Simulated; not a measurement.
**Magnetic state of GdCoSi from several starts**

Aim: find out whether GdCoSi carries moments, and which collinear order costs least.

Main program and level: unnamed code; LDA with U = 6 eV on Gd f; plane-wave spin-polarised DFT, collinear, default PAW files, self-consistent single point.

## (1) The structure

Symmetry: P4/nmm, No. 129, tetragonal system. The conventional cell has a = 3.889 Å, b = 3.889 Å, c = 7.022 Å, α = 90.00°, β = 90.00°, γ = 90.00°. Nearest to Gd lie 6 Si at 2.95 to 3.51 Å and 4 Co at 3.00 Å. Co has 4 Si at 2.30 Å and 4 Co at 2.75 Å and 4 Gd at 3.00 Å nearest. Si has 4 Co at 2.30 Å and 6 Gd at 2.95 to 3.51 Å nearest. Farther neighbours are not listed.

## (2) Start 1: ferro ++++

The density is converged from the given moments; the state reached depends on that start.

All moments start parallel, the simplest order.

File input.yaml:

```yaml
crystal:
  lattice:
    - [3.88857214, 0.0, 0.0]
    - [0.0, 3.88857214, 0.0]
    - [0.0, 0.0, 7.02150853]
  atoms:
    - { symbol: Gd, position: [0.0, 0.5, 0.32519204], spin: 7.0 }
    - { symbol: Gd, position: [0.5, 0.0, 0.67480796], spin: 7.0 }
    - { symbol: Co, position: [0.0, 0.0, 0.0], spin: 2.0 }
    - { symbol: Co, position: [0.5, 0.5, 0.0], spin: 2.0 }
    - { symbol: Si, position: [0.0, 0.5, 0.8252829] }
    - { symbol: Si, position: [0.5, 0.0, 0.1747171] }
magnetization:
  spin_polarized: true
kpoints:
  mp_grid: { grid: [10, 10, 6] }
hamiltonian:
  xc: lda
  hubbard:
    sites: [{ species: Gd, l: f, u_eff: 6.0 }]
    projectors: ortho-atomic
scf:
  occupations: { method: fermi_dirac, width: 0.15 }
checkpoint:
  write: ground.run
  compress: false
  write_wavefunctions: false
  write_every: 100000
```

The run is started by

```
dft run input.yaml --threads 4 --pin off --max-ram 8192MiB --backend cpu --events-out ev --progress --plain --runs-dir out
```

Numbers of over 12 decimals in the logs are rounded to 6 here.

What it wrote:

```text
band count auto-derived: 59 (N_el = 78.0; filled up to band 39; 58 by the electrons, moments and atoms)
Engine: dft, aarch64-unknown-linux-gnu
Pseudopotentials: kind: paw
Pseudopotential: Gd, paw, valence charge 18, recommended cutoff 420 eV (normal), Gd.paw
Pseudopotential: Co, paw, valence charge 17, recommended cutoff 420 eV (normal), Co.paw
Pseudopotential: Si, paw, valence charge 4, recommended cutoff 420 eV (normal), Si.paw
Functional definition: SPW92
  exchange = slater_x
  correlation = pw_c
Crystal: 6 atoms, lattice volume = 106.172 Å³
Basis set: ecut = 420 eV, 2111 PW (Γ)
Bands: 59, of which v1, the nominal top of the filled ones, is band 39 counted from 1 (38 counted from 0)
Symmetry: 16 space group operations
Space group: P4/nmm (ITA 129), of the structure as read, at distance tolerance 4.7e-5 Å
Magnetic group: BNS 129.411 (UNI 1071), of the structure as read, at distance tolerance 4.7e-5 Å
k-points: 84 of 600
Non-local potential: Gd, projectors of the file, l = 0: 3, l = 1: 2, l = 2: 2, l = 3: 3
Non-local potential: Co, projectors of the file, l = 0: 3, l = 1: 2, l = 2: 3, l = 3: 1
Non-local potential: Si, projectors of the file, l = 0: 2, l = 1: 2, l = 2: 2
PAW form: soft (Blöchl's): semilocal exchange-correlation on the pseudo side does not see the compensation charge
PAW frozen core: Gd, regenerated for the run's functional, and the local potential with it (the file was generated under x = pbe(κ = 0.804, μ = 0.219515), c = pbe(β = 0.066725))
PAW frozen core: Co, regenerated for the run's functional, and the local potential with it (the file was generated under x = pbe(κ = 0.804, μ = 0.219515), c = pbe(β = 0.066725))
PAW frozen core: Si, regenerated for the run's functional, and the local potential with it (the file was generated under x = pbe(κ = 0.804, μ = 0.219515), c = pbe(β = 0.066725))
PAW one-centre angular grid: Gd, 590 points (default); XC on 64 Gauss nodes
PAW one-centre angular grid: Co, 590 points (default); XC on 64 Gauss nodes
PAW one-centre angular grid: Si, 110 points (default); XC on 64 Gauss nodes
Initial density: superposition of atomic densities (chi_scale 0.1, normalization cell, long waves kept (reshape's long-wave potential 0.10 eV rms))
Starting moments: Σ|m| = 4 μB on 2 of 6 sites
Initial wavefunctions: pseudopotential atomic-orbital guess
Functional: x = slater, c = lda
SCF iter   1: F=—  HF=-29601.959468 eV  |F-HF|=—  |Δ(HF+E_count)|=         —  Δρ=1.54e-1 (↑1.54e-1 ↓9.33e-2)  dr2=5.32e1  dr2_m=1.82e0  M=16.666 μB ∫|m|=17.003 μB  β_m=0.30  ethr=3.10e-3  ⟨swp⟩=5.9  Hψ=37736  notcnv=0  defer=67
preconditioner: auto → Kerker (q_TF=auto, 2.592 Å⁻¹)  [metal: Δε(μ)=0.006 eV  Ē_g=11.350 eV  σ=0.150 eV  W_gap=0.01  n_scr=36 (ndim 8)  ℏωp=27.4 eV  f_vac=0.000  D(μ)=6.99/eV (n_scr^D=66)]
spin=Collinear: Kerker preconditioning applied to the charge; magnetization (m = ρ↑ − ρ↓) channel mixes plain (no charge-response kernel on spin).
SCF iter   2: F=—  HF=-29603.869781 eV  |F-HF|=—  |Δ(HF+E_count)|=    1.91e0  Δρ=1.99e-1 (↑4.62e-2 ↓1.99e-1)  dr2=5.99e1  dr2_m=6.34e0  M=15.138 μB ∫|m|=15.266 μB  β_m=0.24  ethr=3.10e-3  ⟨swp⟩=3.0  Hψ=22999  notcnv=0
SCF iter   3: F=—  HF=-29600.172774 eV  |F-HF|=—  |Δ(HF+E_count)|=    3.70e0  Δρ=7.07e-2 (↑3.91e-2 ↓7.07e-2)  dr2=3.61e0  dr2_m=2.78e0  M=15.627 μB ∫|m|=15.925 μB  β_m=0.19  ethr=3.10e-3  ⟨swp⟩=2.5  Hψ=21977  notcnv=0  defer=4
SCF iter   4: F=—  HF=-29600.424041 eV  |F-HF|=—  |Δ(HF+E_count)|=   2.51e-1  Δρ=5.61e-2 (↑3.66e-2 ↓5.61e-2)  dr2=1.60e0  dr2_m=1.98e0  M=15.586 μB ∫|m|=15.896 μB  β_m=0.25  ethr=3.10e-3  ⟨swp⟩=1.6  Hψ=11805  notcnv=0
SCF iter   5: F=—  HF=-29600.874991 eV  |F-HF|=—  |Δ(HF+E_count)|=   4.51e-1  Δρ=4.74e-2 (↑4.74e-2 ↓1.59e-2)  dr2=1.72e0  dr2_m=8.40e-1  M=15.504 μB ∫|m|=15.815 μB  β_m=0.63  ethr=2.05e-3  ⟨swp⟩=2.8  Hψ=13015  notcnv=0
SCF iter   6: F=—  HF=-29601.136612 eV  |F-HF|=—  |Δ(HF+E_count)|=   2.62e-1  Δρ=3.03e-2 (↑3.03e-2 ↓1.39e-2)  dr2=3.41e0  dr2_m=1.41e-1  M=15.124 μB ∫|m|=15.347 μB  β_m=0.90  ethr=2.05e-3  ⟨swp⟩=3.2  Hψ=16345  notcnv=0  defer=3
SCF iter   7: F=—  HF=-29601.125725 eV  |F-HF|=—  |Δ(HF+E_count)|=   1.09e-2  Δρ=1.57e-2 (↑1.57e-2 ↓1.37e-2)  dr2=1.46e0  dr2_m=2.90e-2  M=14.937 μB ∫|m|=15.192 μB  β_m=0.70  ethr=2.05e-3  ⟨swp⟩=2.5  Hψ=18032  notcnv=0
SCF iter   8: F=—  HF=-29601.027212 eV  |F-HF|=—  |Δ(HF+E_count)|=   9.85e-2  Δρ=5.68e-3 (↑4.30e-3 ↓5.68e-3)  dr2=2.27e-1  dr2_m=9.92e-3  M=14.908 μB ∫|m|=15.142 μB  β_m=0.72  ethr=1.87e-3  ⟨swp⟩=2.3  Hψ=13215  notcnv=0
SCF iter   9: F=—  HF=-29601.026546 eV  |F-HF|=—  |Δ(HF+E_count)|=   6.65e-4  Δρ=3.92e-3 (↑3.92e-3 ↓3.59e-3)  dr2=1.28e-1  dr2_m=5.43e-3  M=14.905 μB ∫|m|=15.109 μB  β_m=0.86  ethr=2.91e-4  ⟨swp⟩=1.0  Hψ=10800  notcnv=0
SCF iter  10: F=—  HF=-29601.023031 eV  |F-HF|=—  |Δ(HF+E_count)|=   3.51e-3  Δρ=7.92e-4 (↑7.45e-4 ↓7.92e-4)  dr2=1.87e-3  dr2_m=4.94e-4  M=14.840 μB ∫|m|=15.092 μB  β_m=0.85  ethr=1.64e-4  ⟨swp⟩=1.0  Hψ=9929  notcnv=0
[...]
Initial density: handed on by an earlier stage of this run
Starting moments: Σ|m| = 4 μB on 2 of 6 sites; this step starts from the density that it was given
[...]
iteration 1: the SCF starts in the orbital order of the open f shells that the search before it chose, by its bands or by converging an SCF in each of two, with that order's moments; no other order was found more than 0.2 meV higher (one found slightly lower counts as degenerate)
preconditioner: auto → Kerker (q_TF=auto, 2.592 Å⁻¹)  [metal: Δε(μ)=0.009 eV  Ē_g=11.376 eV  σ=0.150 eV  W_gap=0.01  n_scr=36 (ndim 8)  ℏωp=27.4 eV  f_vac=0.000  D(μ)=4.56/eV (n_scr^D=38)]
spin=Collinear: Kerker preconditioning applied to the charge; magnetization (m = ρ↑ − ρ↓) channel mixes plain (no charge-response kernel on spin).
SCF iter   2: F=—  HF=-29601.025139 eV  |F-HF|=—  |Δ(HF+E_count)|=         —  Δρ=2.63e-3 (↑2.63e-3 ↓2.49e-3)  dr2=3.26e-2  dr2_m=1.21e-5  M=14.805 μB ∫|m|=15.128 μB  β_m=0.30  ethr=1.31e-7  ⟨swp⟩=3.0  Hψ=18318  notcnv=0
Mixer restart at iter 2: flushing history
SCF iter   3: F=—  HF=-29601.025560 eV  |F-HF|=—  |Δ(HF+E_count)|=   4.21e-4  Δρ=3.20e-3 (↑3.20e-3 ↓3.01e-3)  dr2=3.13e-2  dr2_m=1.36e-5  M=14.793 μB ∫|m|=15.107 μB  β_m=0.18  ethr=1.31e-7  ⟨swp⟩=3.4  Hψ=20679  notcnv=0
SCF iter   4: F=—  HF=-29601.023708 eV  |F-HF|=—  |Δ(HF+E_count)|=   1.85e-3  Δρ=6.21e-4 (↑6.21e-4 ↓5.80e-4)  dr2=8.44e-4  dr2_m=5.42e-7  M=14.798 μB ∫|m|=15.116 μB  β_m=0.56  ethr=1.31e-7  ⟨swp⟩=3.0  Hψ=18312  notcnv=0
SCF iter   5: F=—  HF=-29601.023587 eV  |F-HF|=—  |Δ(HF+E_count)|=   1.21e-4  Δρ=2.46e-4 (↑2.46e-4 ↓2.25e-4)  dr2=1.72e-4  dr2_m=4.26e-7  M=14.797 μB ∫|m|=15.115 μB  β_m=0.78  ethr=1.31e-7  ⟨swp⟩=2.0  Hψ=16761  notcnv=0
SCF iter   6: F=—  HF=-29601.023580 eV  |F-HF|=—  |Δ(HF+E_count)|=   6.48e-6  Δρ=1.36e-4 (↑1.36e-4 ↓1.22e-4)  dr2=6.09e-5  dr2_m=1.48e-7  M=14.796 μB ∫|m|=15.114 μB  β_m=0.88  ethr=1.31e-7  ⟨swp⟩=1.0  Hψ=9912  notcnv=0
SCF iter   7: F=—  HF=-29601.023577 eV  |F-HF|=—  |Δ(HF+E_count)|=   3.04e-6  Δρ=5.26e-5 (↑5.08e-5 ↓5.26e-5)  dr2=1.12e-5  dr2_m=3.51e-9  M=14.796 μB ∫|m|=15.115 μB  β_m=0.94  ethr=7.80e-8  ⟨swp⟩=1.6  Hψ=10065  notcnv=0
SCF iter   8: F=—  HF=-29601.023577 eV  |F-HF|=—  |Δ(HF+E_count)|=   3.30e-7  Δρ=1.63e-5 (↑1.36e-5 ↓1.63e-5)  dr2=8.15e-7  dr2_m=2.54e-9  M=14.796 μB ∫|m|=15.114 μB  β_m=0.86  ethr=1.44e-8  ⟨swp⟩=1.0  Hψ=9914  notcnv=0
SCF iter   9: F=—  HF=-29601.023577 eV  |F-HF|=—  |Δ(HF+E_count)|=   4.35e-8  Δρ=6.75e-6 (↑6.75e-6 ↓4.10e-6)  dr2=1.37e-7  dr2_m=1.87e-9  M=14.796 μB ∫|m|=15.114 μB  β_m=0.93  ethr=1.04e-9  ⟨swp⟩=1.4  Hψ=10260  notcnv=0
SCF iter  10: F=-29601.023577 eV  HF=-29601.023577 eV  |F-HF|=1.96e-8  |Δ(HF+E_count)|=   3.50e-9  Δρ=2.92e-6 (↑2.92e-6 ↓1.50e-6)  dr2=2.18e-8  dr2_m=5.06e-10  M=14.796 μB ∫|m|=15.114 μB  ethr=1.28e-10  ⟨swp⟩=1.9  Hψ=21552  notcnv=0
SCF 1 converged in 10 iterations: F = -29601.023577 eV  dr2 = 2.18e-8
  greatest PAW one-centre occupation: 1.001 electrons in one spin orbital (limit 2), on the Co atom at site 3 (counted from 0), in its partial waves of l = 1
SCF converged after 23 iterations (13 of them in the search for the orbital order of the open f shells)
Magnetization: 14.7961 μB (46.3980 up, 31.6020 down)
Absolute magnetization: 15.1150 μB (∫|ρ↑−ρ↓|, with the PAW one-centre terms)
Spin contamination: 0.1803 ħ² per cell (⟨S²⟩ above its minimum at these occupations)
Per-site moments (μB) at R_I (Å): [(7.140893, 1.215078), (7.140893, 1.215078), (-0.064648, 0.948322), (-0.064648, 0.948322), (-0.00868437, 0.948322), (-0.00868437, 0.948322)]
Free energy (F): -29601.023577 eV
Harris-Foulkes:  -29601.023577 eV  (|F-HF|=1.96e-8)
Internal energy: -29600.682170 eV  (E = F + TS)
E sigma→0 (E₀):  -29600.852874 eV
Entropy (-TS):   -0.341407 eV (-56.901 meV/atom)
Fermi energy:    13.888489 eV
--- Per-component energies (eV) ---
  E_band       = -617.719239
  E_kinetic    = 1815.434305
  E_local      = -12698.708765  (includes V_loc(G=0)·N_el)
  E_nonlocal   = 1553.509202
  E_hartree    = 5486.398194
  E_xc         = -895.984581
  E_vxc        = -1019.403381  (∫ρ·V_xc dr)
  E_hubbard    = 0.187711  (on-site DFT+U / exact-exchange correction)
  E_vhub       = -41.726333  (the Hubbard potential's part of the band-sum identity)
  E_paw        = -16365.716994  (= ΣΔE_a)
  E_vpaw       = -1199.603704  (= ΣTr[D̂ρ^β])
  E_aug_tail   = 0.000085  (compensation charges beyond the density's cutoff)
  E_ewald      = -8499.364555
  E_core_change = 3.563229  (= ΣΔE_core)
  E_smearing   = -0.341407  (= −TS)
  E_closure    = 0.000000  (closes the sum)
  Σ components = -29601.023577   (vs F -29601.023577, Δ=0.00e0)
Occupation matrices written to <dir>
```

Wall time 67 s (4 threads of Arm Neoverse V1, shared host); peak memory 1.1 GiB.

Site moment by atom:

```
atom  site moment (μB)
 Gd1              7.14
 Gd2              7.14
 Co3             -0.06
 Co4             -0.06
 Si5             -0.01
 Si6             -0.01
```

The run ends ferromagnetic, with moments up to 7.14 μB; some typed moments fell under 0.15 μB.

## (3) Order 2, typed as antiferro +−+−

Opposed moments come next; the k mesh has the same density, so that energies compare.

input.yaml, the sections that differ from step 2:

```yaml
crystal:
  lattice:
    - [3.88857214, 0.0, 0.0]
    - [0.0, 3.88857214, 0.0]
    - [0.0, 0.0, 7.02150853]
  atoms:
    - { symbol: Gd, position: [0.0, 0.5, 0.32519204], spin: 7.0 }
    - { symbol: Gd, position: [0.5, 0.0, 0.67480796], spin: -7.0 }
    - { symbol: Co, position: [0.0, 0.0, 0.0], spin: 2.0 }
    - { symbol: Co, position: [0.5, 0.5, 0.0], spin: -2.0 }
    - { symbol: Si, position: [0.0, 0.5, 0.8252829] }
    - { symbol: Si, position: [0.5, 0.0, 0.1747171] }
# magnetization, kpoints, hamiltonian, scf, checkpoint: as in step 2
```

What it wrote:

```text
[...]
Crystal: 6 atoms, lattice volume = 106.172 Å³
Basis set: ecut = 420 eV, 2111 PW (Γ)
Bands: 59, of which v1, the nominal top of the filled ones, is band 39 counted from 1 (38 counted from 0)
Symmetry: 4 space group operations
[...]
k-points: 144 of 600 (time reversal used)
[...]
Starting moments: Σ|m| = 4 μB on 2 of 6 sites
Starting magnetic order: antiferromagnet; an inversion exchanges its spin sublattices: spin-degenerate at every k-point
[...]
SCF iter   1: F=—  HF=-29602.125401 eV  |F-HF|=—  |Δ(HF+E_count)|=         —  Δρ=1.23e-1 (↑1.23e-1 ↓1.23e-1)  dr2=4.86e1  dr2_m=1.59e0  M=0.000 μB ∫|m|=17.158 μB  β_m=0.30  ethr=3.10e-3  ⟨swp⟩=6.2  Hψ=66633  notcnv=0  defer=79
[...]
SCF iter  12: F=-29600.973132 eV  HF=-29600.973132 eV  |F-HF|=8.74e-9  |Δ(HF+E_count)|=   1.89e-8  Δρ=2.26e-6 (↑1.41e-6 ↓2.26e-6)  dr2=9.53e-9  dr2_m=1.16e-9  M=-0.000 μB ∫|m|=14.567 μB  ethr=1.28e-10  ⟨swp⟩=1.8  Hψ=36364  notcnv=0
SCF 1 converged in 12 iterations: F = -29600.973132 eV  dr2 = 9.53e-9
[...]
SCF converged after 25 iterations (13 of them in the search for the orbital order of the open f shells)
Magnetization: -0.0000 μB (39.0000 up, 39.0000 down)
Absolute magnetization: 14.6039 μB (∫|ρ↑−ρ↓|, with the PAW one-centre terms)
[...]
Per-site moments (μB) at R_I (Å): [(7.079612, 1.215078), (-7.079609, 1.215078), (-1.942938545993111e-7, 0.948322), (-3.544154887726055e-5, 0.948322), (0.00720686, 0.948322), (-0.00720479, 0.948322)]
Free energy (F): -29600.973132 eV
[...]
Internal energy: -29600.623249 eV  (E = F + TS)
E sigma→0 (E₀):  -29600.798190 eV
Entropy (-TS):   -0.349883 eV (-58.314 meV/atom)
Fermi energy:    13.919409 eV
[...]
Occupation matrices written to <dir>
```

The job ended after 2.7 min (4 threads; peak memory 1.8 GiB).

Site moment by atom:

```
atom  site moment (μB)
 Gd1              7.08
 Gd2             -7.08
 Co3              0.00
 Co4              0.00
 Si5              0.01
 Si6             -0.01
```

The run ends antiferromagnetic, with moments up to 7.08 μB; some typed moments fell under 0.15 μB, 8.41 meV an atom above the first run in free energy.

## (4) Run 3 (antiferro q=(0,0,1/2) +−−++−+−)

Wavevectors q are in fractions of the reciprocal vectors of the first cell as typed.

This order needs a doubled cell of 12 atoms.

input.yaml, the sections that differ from step 3:

```yaml
crystal:
  lattice:
    - [3.88857214, 0.0, 0.0]
    - [0.0, 3.88857214, 0.0]
    - [0.0, 0.0, 14.04301706]
  atoms:
    - { symbol: Gd, position: [0.0, 0.5, 0.16259602], spin: 7.0 }
    - { symbol: Gd, position: [0.0, 0.5, 0.66259602], spin: -7.0 }
    - { symbol: Gd, position: [0.5, 0.0, 0.33740398], spin: -7.0 }
    - { symbol: Gd, position: [0.5, 0.0, 0.83740398], spin: 7.0 }
    - { symbol: Co, position: [0.0, 0.0, 0.0], spin: 2.0 }
    - { symbol: Co, position: [0.0, 0.0, 0.5], spin: -2.0 }
    - { symbol: Co, position: [0.5, 0.5, 0.0], spin: 2.0 }
    - { symbol: Co, position: [0.5, 0.5, 0.5], spin: -2.0 }
    - { symbol: Si, position: [0.0, 0.5, 0.41264145] }
    - { symbol: Si, position: [0.0, 0.5, 0.91264145] }
    - { symbol: Si, position: [0.5, 0.0, 0.08735855] }
    - { symbol: Si, position: [0.5, 0.0, 0.58735855] }
kpoints:
  mp_grid: { grid: [10, 10, 3] }
# magnetization, hamiltonian, scf, checkpoint: as in step 3
```

What it wrote:

```text
[...]
Crystal: 12 atoms, lattice volume = 212.344 Å³
Basis set: ecut = 420 eV, 4207 PW (Γ)
Bands: 118, of which v1, the nominal top of the filled ones, is band 78 counted from 1 (77 counted from 0)
Symmetry: 16 space group operations
[...]
k-points: 42 of 300
[...]
Starting moments: Σ|m| = 8 μB on 4 of 12 sites
[...]
Free energy (F): -59201.925859 eV
[...]
Internal energy: -59201.206694 eV  (E = F + TS)
E sigma→0 (E₀):  -59201.566276 eV
Entropy (-TS):   -0.719165 eV (-59.930 meV/atom)
Fermi energy:    13.931620 eV
[...]
Occupation matrices written to <dir>
[key lines of the parts left out:]
SCF converged after 27 iterations (14 of them in the search for the orbital order of the open f shells)
Magnetization: 0.0000 μB (78.0000 up, 78.0000 down)
```

It took 3.1 min on 4 threads; peak memory 2.2 GiB.

Site moment by atom:

```
atom  site moment (μB)
 Gd1              7.07
 Gd2             -7.07
 Gd3             -7.07
 Gd4              7.07
 Co5             -0.06
 Co6              0.06
 Co7             -0.06
 Co8              0.06
 Si9              0.01
Si10             -0.01
Si11             -0.01
Si12              0.01
```

The run ends antiferromagnetic, with moments up to 7.07 μB; some typed moments fell under 0.15 μB, 10.1 meV an atom above the first run in free energy.

## (5) Run 4 (antiferro q=(0,0,1/2) +−−++−−+)

A self-consistent run from these starting moments shows which magnetic state they lead to.

The cell is doubled to 12 atoms to hold this order.

input.yaml: that of step 4 with these lines changed.

```diff
@@ -12,4 +12,4 @@
     - { symbol: Co, position: [0.0, 0.0, 0.5], spin: -2.0 }
-    - { symbol: Co, position: [0.5, 0.5, 0.0], spin: 2.0 }
-    - { symbol: Co, position: [0.5, 0.5, 0.5], spin: -2.0 }
+    - { symbol: Co, position: [0.5, 0.5, 0.0], spin: -2.0 }
+    - { symbol: Co, position: [0.5, 0.5, 0.5], spin: 2.0 }
     - { symbol: Si, position: [0.0, 0.5, 0.41264145] }
```

What it wrote:

```text
[...]
Crystal: 12 atoms, lattice volume = 212.344 Å³
Basis set: ecut = 420 eV, 4207 PW (Γ)
Bands: 118, of which v1, the nominal top of the filled ones, is band 78 counted from 1 (77 counted from 0)
Symmetry: 8 space group operations
[...]
k-points: 42 of 300 (time reversal used)
[...]
Starting moments: Σ|m| = 8 μB on 4 of 12 sites
[...]
Free energy (F): -59201.925859 eV
[...]
Internal energy: -59201.206695 eV  (E = F + TS)
E sigma→0 (E₀):  -59201.566277 eV
Entropy (-TS):   -0.719164 eV (-59.930 meV/atom)
Fermi energy:    13.931625 eV
[...]
Occupation matrices written to <dir>
[key lines of the parts left out:]
SCF converged after 34 iterations (16 of them in the search for the orbital order of the open f shells)
Magnetization: -0.0000 μB (78.0000 up, 78.0000 down)
```

Run time: 5.4 min. Hardware: 4 threads; peak memory 2.4 GiB.

The run ends antiferromagnetic, with moments up to 7.07 μB; some typed moments fell under 0.15 μB, 10.1 meV an atom above the first run in free energy.

## (6) Energies of the orders

Lowest of the starts tried; no proof of the ground state; magnetic atoms are those with over 0.25 μB in the lowest state with moments; «order kept» is no where a typed moment turned over or fell under 0.15 μB. Ranking, by row:

```
                   typed order        final state  order kept  energy over the lowest (meV an atom)  energy (meV a magnetic atom)  largest moment (μB)  net moment (μB a cell)  atoms
                    ferro ++++      ferromagnetic          no                                     0                             0                7.141                    14.8      6
                antiferro +-+-  antiferromagnetic          no                                 8.408                         25.22                 7.08                       0      6
antiferro q=(0,0,1/2) +--++-+-  antiferromagnetic          no                                 10.11                         30.32                 7.07                       0     12
antiferro q=(0,0,1/2) +--++--+  antiferromagnetic          no                                 10.11                         30.32                 7.07                       0     12
```

## (7) Outcome

- lowest state found: ferromagnetic (typed ferro ++++)
- largest site moment in that state: 7.14 μB
- net moment a cell in that state: 14.8 μB
- next state: antiferromagnetic, 25.2 meV a magnetic atom higher

In words: Of the runs that finished, the ferromagnetic state from the start «ferro ++++» lies lowest, with moments up to 7.14 μB, 25 meV a magnetic atom below the next, an antiferromagnetic state. A coupling run on the lowest state with moments reads a negative rotation (-4.8 meV a cell at q = (0.00, 0.00, -0.50) of its cell, a point of a coarse mesh), so another order, collinear or not, may lie lower; for orders in the ranking the self-consistent energies outweigh this reading.

What this leaves open: Only free energies at a smearing of 0.15 eV are compared; with states at the Fermi level the differences shift at zero width. Only 3 distinct end states were reached, which is no proof of the ground state: further patterns and wavevectors are not in the ranking. The cell is a computed entry of a database, at its computed volume; whether it is the phase that this substance takes at low temperature was not checked, so the results belong to this structure alone. The 4f shell is half filled, so it carries no orbital moment to first order.

[Logs and program files are shortened in this print: banners, set-up blocks, solver, clock and traceback lines can be left out without a mark of their own.]

[Logs are printed without paths, hosts, clocks, repeated set-up lines and the standing remarks that a program may print on its own settings, such as how far it seeks lower states.]

[Hosts, paths, dates, database ids (printed as entryN), source tags and the programs' standing remarks are cut or masked in the printed files.]

[Where a cell is said to come from a database of computed structures, the database is the Materials Project.]
